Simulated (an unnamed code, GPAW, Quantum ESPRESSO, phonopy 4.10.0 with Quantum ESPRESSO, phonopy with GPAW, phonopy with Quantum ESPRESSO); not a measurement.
## NaCl (Fm-3m): bases and programs for finite displacements

Wanted: supercells of NaCl (Fm-3m) of one size, with several sources of forces.

Calculated with Quantum ESPRESSO 7.5; DFT PBEsol, plane waves, GBRV ultrasoft pseudopotentials (first level).

The database entry behind the starting cell differs from later determinations by our own check (an axis about 0.4 % short against later determinations), so it need not match the best structure at ambient conditions.

## (1) The starting structure

The structure is cubic, space group Fm-3m (No. 225). Conventional cell: a = 5.620 Å, b = 5.620 Å, c = 5.620 Å, α = 90.00°, β = 90.00°, γ = 90.00°. Na has 6 Cl at 2.81 Å nearest. Cl has 6 Na at 2.81 Å nearest. Farther neighbours and most contacts between anions are not listed.

## (2) A first look

A cheap run with smearing and empty bands tells whether the crystal has a gap, which sets the smearing width and the k meshes later on.

This step: DFT PBEsol, scalar-relativistic, plane waves, PAW; PAW set soft_1 (unnamed code).

Contents of input.yaml:

```yaml
crystal:
  lattice:
    - [-2.81, 0.0, 2.81]
    - [0.0, 2.81, 2.81]
    - [-2.81, 2.81, 0.0]
  atoms:
    - { symbol: Na, position: [0.0, 0.0, 0.0] }
    - { symbol: Cl, position: [0.5, 0.5, 0.5] }
kpoints:
  mp_grid: { grid: [6, 6, 6] }
hamiltonian:
  xc: pbesol
  pseudopotentials: { kind: paw, paw: { folder: soft_1 }, xc_functional: pbe }
scf:
  occupations: { method: gaussian, width: 0.1 }
output:
  forces: true
  stress: true
  eigenvalues: true
```

Started as:

```
$ dft run input.yaml --threads 4 --pin off --max-ram 9216MiB --backend cpu --events-out ev --progress --plain --runs-dir out
```

Numbers of over 12 decimals in the logs are rounded to 6 here.

The program printed:

```text
Engine: dft, aarch64-unknown-linux-gnu
Pseudopotentials: kind: paw
Pseudopotential: Na, paw, valence charge 9, recommended cutoff 420 eV (normal), soft_1/Na.paw
Pseudopotential: Cl, paw, valence charge 7, recommended cutoff 420 eV (normal), soft_1/Cl.paw
Functional definition: PBEsol
  exchange = pbesol_x
  correlation = pbesol_c
Crystal: 2 atoms, lattice volume = 44.376 Å³
Basis set: ecut = 420 eV, 893 PW (Γ), exchange–correlation on 54×54×54 points (8 copies of the dense FFT grid, shifted against one another)
Bands: 12, of which v1, the nominal top of the filled ones, is band 8 counted from 1 (7 counted from 0)
Symmetry: 48 space group operations
Space group: Fm-3m (ITA 225), of the structure as read, at distance tolerance 3.5e-5 Å
k-points: 16 of 216
Non-local potential: Na, projectors of the file, l = 0: 3, l = 1: 2, l = 2: 1
Non-local potential: Cl, projectors of the file, l = 0: 2, l = 1: 2, l = 2: 1
[...]
E_ewald      = -939.485157
  E_core_change = 0.133126  (= ΣΔE_core)
  E_smearing   = -0.000000  (= −TS)
  E_closure    = 0.000000  (closes the sum)
  Σ components = -2540.287407   (vs F -2540.287407, Δ=0.00e0)
--- Forces (eV/Å), atoms counted from 1 ---
  atom   1  Na     0.00000000     0.00000000     0.00000000
  atom   2  Cl    -0.00000000    -0.00000000     0.00000000
  max |Σ_I F_I| component: 5.92e-30 eV/Å
--- Stress (GPa, compression-positive) ---
       -0.243259      -0.000000       0.000000
       -0.000000      -0.243259       0.000000
        0.000000      -0.000000      -0.243259
  P = ⅓ Tr σ = -0.2433 GPa (-2.433 kbar)
--- Band table (eV; the first three rows and the last of 16) ---
  k-point 0: bands = [... 4 lower, -11.5959, 1.0691, 1.0691, 1.0691, 6.0455, 11.9759, 11.9759, 11.9759]
  k-point 1: bands = [... 4 lower, -11.5115, 0.4404, 0.9970, 0.9970, 6.8743, 11.1932, 12.2617, 12.2617]
  k-point 2: bands = [... 4 lower, -11.3350, -0.5237, 0.8598, 0.8598, 7.9652, 11.0297, 12.0894, 12.0894]
  k-point 15: bands = [... 4 lower, -11.1797, -0.4278, 0.1193, 0.3261, 9.3751, 9.7572, 11.4225, 13.0130]
[key lines of the parts left out:]
SCF converged after 7 iterations
Free energy (F): -2540.287407 eV
Fermi energy:    3.558380 eV
```

It took 0.8 s on 4 threads of Arm Neoverse V1, shared host; peak memory 0.24 GiB.

Worked out from the results:

```
pressure          : -0.2433 GPa
gap on the k-mesh : 4.976 eV
volume per atom   : 22.19 Å³
```

A gap of 5.0 eV opens on this mesh, so the crystal is taken as an insulator; the start stands at -0.24 GPa.

## (3) The level's own cell, Quantum ESPRESSO PBEsol

A level has its own equilibrium cell, which is sought here; levels that aren't relaxed below take the first one's cell. Plane waves with GBRV ultrasoft potentials: the basis doesn't move with the atoms and converges with the cutoff.

This step: DFT PBEsol, plane waves, GBRV ultrasoft pseudopotentials (Quantum ESPRESSO 7.5).

Contents of relax.py:

```python
import os
import numpy as np
from ase.io import read, write
from ase.calculators.espresso import Espresso, EspressoProfile
from ase.constraints import FixSymmetry
from ase.optimize import BFGS
from ase.filters import FrechetCellFilter

def calculator(label):
    return Espresso(profile=EspressoProfile(command='mpirun -n 4 pw.x -nk 4', pseudo_dir=os.path.abspath('pseudo')), directory=label,
                    pseudopotentials={'Na': 'Na.upf', 'Cl': 'Cl.upf'}, kpts=(6, 6, 6),
                    input_data=dict(ecutwfc=61.0, ecutrho=366.0, occupations='smearing', smearing='gaussian', degauss=0.002, conv_thr=1e-10,
                                    mixing_beta=0.7, electron_maxstep=200, tprnfor=True, tstress=True))

atoms = read('POSCAR')
atoms.set_constraint(FixSymmetry(atoms, symprec=1e-3))
atoms.calc = calculator('relax')
opt = BFGS(FrechetCellFilter(atoms), trajectory='relax.traj')
if not opt.run(fmax=0.002, steps=80):
    raise RuntimeError('relaxation not converged')
print('cell', atoms.cell.cellpar().round(4), 'volume per atom', round(atoms.get_volume() / len(atoms), 4))
```

Contents of POSCAR:

```
Na Cl
 1.0000000000000000
    -2.8100000000000001    0.0000000000000000    2.8100000000000001
     0.0000000000000000    2.8100000000000001    2.8100000000000001
    -2.8100000000000001    2.8100000000000001    0.0000000000000000
 Na  Cl 
   1   1
Direct
 -0.0000000000000000  0.0000000000000000 -0.0000000000000000
  0.5000000000000000  0.5000000000000000  0.5000000000000000
```

Started as:

```
$ python relax.py
```

The program printed:

```text
[clock times left out]
Step          Energy          fmax
BFGS:    0    -1750.140044        0.018844
BFGS:    1    -1750.140059        0.017452
BFGS:    2    -1750.140128        0.000507
cell [ 3.9667  3.9667  3.9667 60.     60.     60.    ] volume per atom 22.0671
```

The steps of the relaxation:

```
step  energy less that of the first step (eV)  volume (Å³)
   1                                   0.0000        44.38
   2                                   0.0000        44.36
   3                                  -0.0001        44.13
```

| conventional cell, symmetrised | before | after | change |
| --- | --- | --- | --- |
| a (Å) | 5.620 | 5.610 | -0.2 % |
| b (Å) | 5.620 | 5.610 | -0.2 % |
| c (Å) | 5.620 | 5.610 | -0.2 % |
| volume (Å³/atom) | 22.19 | 22.07 | -0.5 % |

Final coordinates:

```
Na Cl
1.0
    -2.80489    0.00000    2.80489
     0.00000    2.80489    2.80489
    -2.80489    2.80489    0.00000
Na Cl
1 1
Direct
  0.00000 0.00000 0.00000
  0.50000 0.50000 0.50000
```

Numbers from this step:

```
volume per atom : 22.07 Å³
```

The cutoff is raised for this step, since the stress converges more slowly than the forces and a low one would shrink the cell.

## (4) Displaced cells, Quantum ESPRESSO PBEsol (own cell)

Moving one atom of a 2×2×2 supercell by 0.01 Å and reading all forces gives a row of force constants; symmetry keeps the number of cells small.

Contents of forces.py:

```python
import os
import numpy as np
from ase.io import read, write
from ase.calculators.espresso import Espresso, EspressoProfile
from glob import glob

def calculator(label):
    return Espresso(profile=EspressoProfile(command='mpirun -n 4 pw.x -nk 4', pseudo_dir=os.path.abspath('pseudo')), directory=label,
                    pseudopotentials={'Na': 'Na.upf', 'Cl': 'Cl.upf'}, kpts=(3, 3, 3),
                    input_data=dict(ecutwfc=45.0, ecutrho=270.0, occupations='smearing', smearing='gaussian', degauss=0.002, conv_thr=1e-10,
                                    mixing_beta=0.7, electron_maxstep=200, tprnfor=True, tstress=False))

forces = []
for name in sorted(glob('POSCAR-*')):
    atoms = read(name, format='vasp')
    atoms.calc = calculator(name.replace('POSCAR', 'disp'))
    forces.append(atoms.get_forces())
    print(name, 'energy', round(atoms.get_potential_energy(), 6), 'eV  largest force', round(float(abs(forces[-1]).max()), 5), 'eV/A', flush=True)
np.save('forces.npy', np.array(forces))
```

Contents of POSCAR:

```
Na Cl
 1.0000000000000000
    -2.8048856999999989    0.0000000000000000    2.8048856999999976
     0.0000000000000000    2.8048856999999980    2.8048856999999998
    -2.8048856999999989    2.8048856999999963    0.0000000000000000
 Na  Cl 
   1   1
Direct
 -0.0000000000000000  0.0000000000000000  0.0000000000000000
  0.5000000000000000  0.5000000000000001  0.5000000000000000
```

Contents of displace.py:

```python
import phonopy
from phonopy.interface.calculator import read_crystal_structure, write_supercells_with_displacements

cell, info = read_crystal_structure('POSCAR', interface_mode='vasp')
ph = phonopy.Phonopy(cell, supercell_matrix=[2, 2, 2], primitive_matrix='P')
ph.generate_displacements(distance=0.01)
write_supercells_with_displacements('vasp', ph.supercell, ph.supercells_with_displacements)
ph.save('phonopy_disp.yaml')
print(len(ph.supercells_with_displacements), 'displaced supercells of', len(ph.supercell), 'atoms')
```

Started as:

```
$ python displace.py
$ python forces.py
```

The program printed:

```text
POSCAR-001 energy -14001.094981 eV  largest force 0.01464 eV/A
POSCAR-002 energy -14001.094966 eV  largest force 0.01686 eV/A
```

The largest force components lie between 0.015 and 0.017 eV/Å. The forces are taken at 45 Ry, well under the cutoff of the relaxation, so they carry a larger basis error.

## (5) Force constants by phonopy, Quantum ESPRESSO PBEsol (own cell)

Forces over shifts give the constants, symmetry fills in the rest, and the drift of the forces is removed so that the acoustic modes vanish at Γ. Only wavevectors that fit the supercell are exact.

Contents of phonons.py:

```python
import numpy as np
import phonopy

ph = phonopy.load('phonopy_disp.yaml', produce_fc=False, is_nac=False)
f = np.load('forces.npy')
ph.forces = f - f.mean(axis=1, keepdims=True)
ph.produce_force_constants()
ph.symmetrize_force_constants()
ph.run_mesh([2, 2, 2], is_gamma_center=True)
for q, w, x in zip(ph.mesh.qpoints, ph.mesh.weights, ph.mesh.frequencies):
    print('q', np.round(q, 4), 'weight', w, 'THz', np.round(x, 3))
ph.run_mesh([15, 15, 15], is_gamma_center=True)
ph.run_thermal_properties(temperatures=[100, 300], cutoff_frequency=0.05)
for t, F, S, C in zip(*ph.thermal_properties.thermal_properties):
    print(f'T {t:.0f} K  F {F:.3f} kJ/mol  S {S:.3f} J/K/mol  Cv {C:.3f} J/K/mol')
```

Started as:

```
$ python phonons.py
```

The program printed:

```text
q [0. 0. 0.] weight 1 THz [-0.     0.     0.     5.003  5.003  5.003]
q [-0.5  0.   0. ] weight 4 THz [3.458 3.458 4.108 4.108 5.131 6.487]
q [-0.5 -0.5  0. ] weight 3 THz [2.423 2.423 4.056 5.253 5.253 5.572]
T 100 K  F 4.174 kJ/mol  S 25.073 J/K/mol  Cv 35.534 J/K/mol
T 300 K  F -6.259 kJ/mol  S 72.766 J/K/mol  Cv 47.895 J/K/mol
```

Worked out from the results:

* share of modes beyond 3i cm⁻¹ on the dense interpolated mesh: 0
* mean frequency: 140.9 cm⁻¹
* Debye temperature (second moment): 272 K
* logarithmic mean frequency: 134.5 cm⁻¹
* lowest frequency on the path: 0 cm⁻¹
* highest optical zone-centre mode (no LO-TO term): 166.9 cm⁻¹
* lowest optical zone-centre mode: 166.9 cm⁻¹
* lowest mode on the q mesh (acoustic ones at the zone centre apart): 80.82 cm⁻¹
* zero-point energy per atom: 26.21 meV
* heat capacity at 300 K: 23.95 J/(mol atoms K)
* vibrational entropy at 300 K: 36.40 J/(mol atoms K)

No LO-TO term; unit eigenvectors of the mass-weighted matrix. Modes at Γ, with each element's share of the kinetic energy:

| mode | frequency (cm⁻¹) | symmetry | Na % | Cl % |
| --- | --- | --- | --- | --- |
| 1 | 0.0 | T1u | 39 | 61 |
| 2 | 0.0 | T1u | 39 | 61 |
| 3 | 0.0 | T1u | 39 | 61 |
| 4 | 166.9 | T1u | 61 | 39 |
| 5 | 166.9 | T1u | 61 | 39 |
| 6 | 166.9 | T1u | 61 | 39 |

Displacements in mode 5 (166.9 cm⁻¹), the largest set to 1:
```
Na1  0.00  0.11  1.00
Cl2  0.00 -0.07 -0.65
```

Frequencies (cm⁻¹) at each irreducible wavevector; negative means imaginary. Frequencies by wavevector:

```csv
q (fractions),star,mode 1,mode 2,mode 3,mode 4,mode 5,mode 6
0 0 0,1,0,0,0,166.9,166.9,166.9
-0.5 0 0,4,115.3,115.3,137,137,171.2,216.4
-0.5 -0.5 0,3,80.82,80.82,135.3,175.2,175.2,185.9
```

Phonopy, no LO-TO term. Phonon branches along the path, in cm⁻¹:

```csv
point,branch 1,branch 2,branch 3,branch 4,branch 5,branch 6
Γ,0,0,0,167,167,167
halfway,66,66,133,159,176,176
X,81,81,135,175,175,186
halfway,85,96,133,171,178,186
U,95,126,127,159,182,187
jump to K,95,126,127,159,182,187
halfway,80,87,135,143,180,187
Γ,0,0,0,167,167,167
halfway,69,69,121,159,159,194
L,115,115,137,137,171,216
halfway,112,115,140,147,176,200
W,117,117,132,150,185,185
halfway,94,103,131,167,179,186
X,81,81,135,175,175,186
```

The phonon branches as a text plot (rows in cm⁻¹):

```
    212 |                                      ******
    203 |                                    **      **
    194 |                                   *          *
    185 |          ***************        **            *********
    176 |    ************       ****     *         *****     ****
    167 |*****   *      *          ********     ***          **
    158 |     ***        *   **   **       *** *            *
    149 |       **        ***  * *            **     *******
    140 |         ****    ***  **            *  *********
    131 |      *      ****   **                          *** ****
    122 |                ***     *          *              **
    113 |     *             ***                  *********** *
    104 |               * **  **  *        *    *           *
     95 |    *         * *     *               *             **
     86 |             ***       *         *   *                **
     77 |   *    *****          ** *         *
     68 |      **                *       *  *
     59 |     *                   *        *
     50 |  * *                      *     *
     41 |   *                      *    *
     32 |                           ***  *
     23 | **                            *
     14 | *                          **
      5 |*                             *
         Γ           X  U|K            Γ         L        W     X
```

The phonon density of states has structure finer than the step of the table below, so its rows give means over 10 cm⁻¹, whole bins alone (the curve runs from -10 to 232 cm⁻¹). Peaks (cm⁻¹: height): Cl 116.6: 0.0411, 133.4: 0.0315, 154.7: 0.0288, 176.1: 0.0330; Na 134.9: 0.0345, 153.2: 0.0298, 183.7: 0.0491.

Phonopy on the run's constants, 17x17x17 mesh, Gaussian sigma 2.0 cm-1. Phonon density of states against wavenumber; means over each step; values in 1/cm⁻¹/cell:

| wavenumber (cm⁻¹) | Cl | Na |
| --- | --- | --- |
| 0 | 3.6e-5 | 2.4e-5 |
| 10 | 4.7e-5 | 3.1e-5 |
| 20 | 3.4e-4 | 2.2e-4 |
| 30 | 0.00112 | 7.1e-4 |
| 40 | 0.00164 | 0.00102 |
| 50 | 0.00267 | 0.00161 |
| 60 | 0.00477 | 0.00281 |
| 70 | 0.00774 | 0.00448 |
| 80 | 0.0154 | 0.00926 |
| 90 | 0.0209 | 0.0123 |
| 100 | 0.0247 | 0.0130 |
| 110 | 0.0333 | 0.0130 |
| 120 | 0.0295 | 0.0100 |
| 130 | 0.0228 | 0.0245 |
| 140 | 0.0233 | 0.0223 |
| 150 | 0.0202 | 0.0232 |
| 160 | 0.0218 | 0.0232 |
| 170 | 0.0272 | 0.0295 |
| 180 | 0.0289 | 0.0466 |
| 190 | 0.0110 | 0.0350 |
| 200 | 0.00218 | 0.0177 |
| 210 | 4.5e-4 | 0.00880 |
| 220 | 9.7e-6 | 7.2e-4 |

Harmonic thermodynamic functions per atom, summed by phonopy over a mesh off the zone centre; melting is ignored. Thermodynamic functions:

| T (K) | F_vib (meV/atom) | S (J/mol-atom/K) | C_V (J/mol-atom/K) |
| --- | --- | --- | --- |
| 0 | 26.21 | 0 | 0 |
| 50 | 25.74 | 3.412 | 8.204 |
| 100 | 21.62 | 12.55 | 17.77 |
| 200 | 0.62 | 26.89 | 22.79 |
| 300 | -32.47 | 36.4 | 23.95 |
| 400 | -73.96 | 43.36 | 24.38 |
| 500 | -121.8 | 48.82 | 24.58 |
| 600 | -174.8 | 53.31 | 24.69 |
| 700 | -232.1 | 57.12 | 24.76 |
| 800 | -293.1 | 60.43 | 24.8 |
| 900 | -357.2 | 63.35 | 24.83 |
| 1000 | -424.3 | 65.97 | 24.85 |

The lowest mode on the 2×2×2 mesh, acoustic ones at Γ apart, lies at 81 cm⁻¹.

## (6) Forces on displaced supercells, GPAW LDA

A uniform real-space grid takes the place of plane waves; its spacing sets the accuracy.

This step: DFT LDA, scalar-relativistic, real-space grid, GPAW PAW setups (GPAW 26.7.0).

Contents of forces.py:

```python
import os
import numpy as np
from ase.io import read, write
from gpaw import GPAW, FermiDirac
from glob import glob
from ase.parallel import parprint, world

def calculator(label):
    return GPAW(mode='fd', h=0.14, xc='LDA', kpts={'size': (3, 3, 3), 'gamma': True}, occupations=FermiDirac(0.01),
                convergence={'forces': 1e-4, 'density': 1e-6}, maxiter=200, txt=label + '.txt')

forces = []
for name in sorted(glob('POSCAR-*')):
    atoms = read(name, format='vasp')
    atoms.calc = calculator(name.replace('POSCAR', 'disp'))
    forces.append(atoms.get_forces())
    parprint(name, 'energy', round(atoms.get_potential_energy(), 6), 'eV  largest force', round(float(abs(forces[-1]).max()), 5), 'eV/A', flush=True)
if world.rank == 0:
    np.save('forces.npy', np.array(forces))
```

POSCAR is that of step 4.

displace.py is that of step 4.

Started as:

```
$ python displace.py
$ mpirun -n 4 gpaw python forces.py
```

The program printed:

```text
POSCAR-001 energy -58.974942 eV  largest force 0.01301 eV/A
POSCAR-002 energy -58.974846 eV  largest force 0.02341 eV/A
```

Numbers from this step:

```yaml
net_force_left_over_by_displaced_cell: 1.80e-4, 0.00837 eV/Å
```

The largest force components lie between 0.013 and 0.023 eV/Å. The forces don't sum to zero: up to 0.0084 eV/Å is left over, a ripple of the grid that the frequencies inherit.

[end of part 1 of 2]

[Host names and launcher messages were left out of these logs when they were recorded.]

[Logs are printed without paths, hosts, clocks, repeated set-up lines and the standing remarks that a program may print on its own settings, such as how far it seeks lower states.]

[Hosts, paths, dates, database ids (printed as entryN), source tags and the programs' standing remarks are cut or masked in the printed files.]
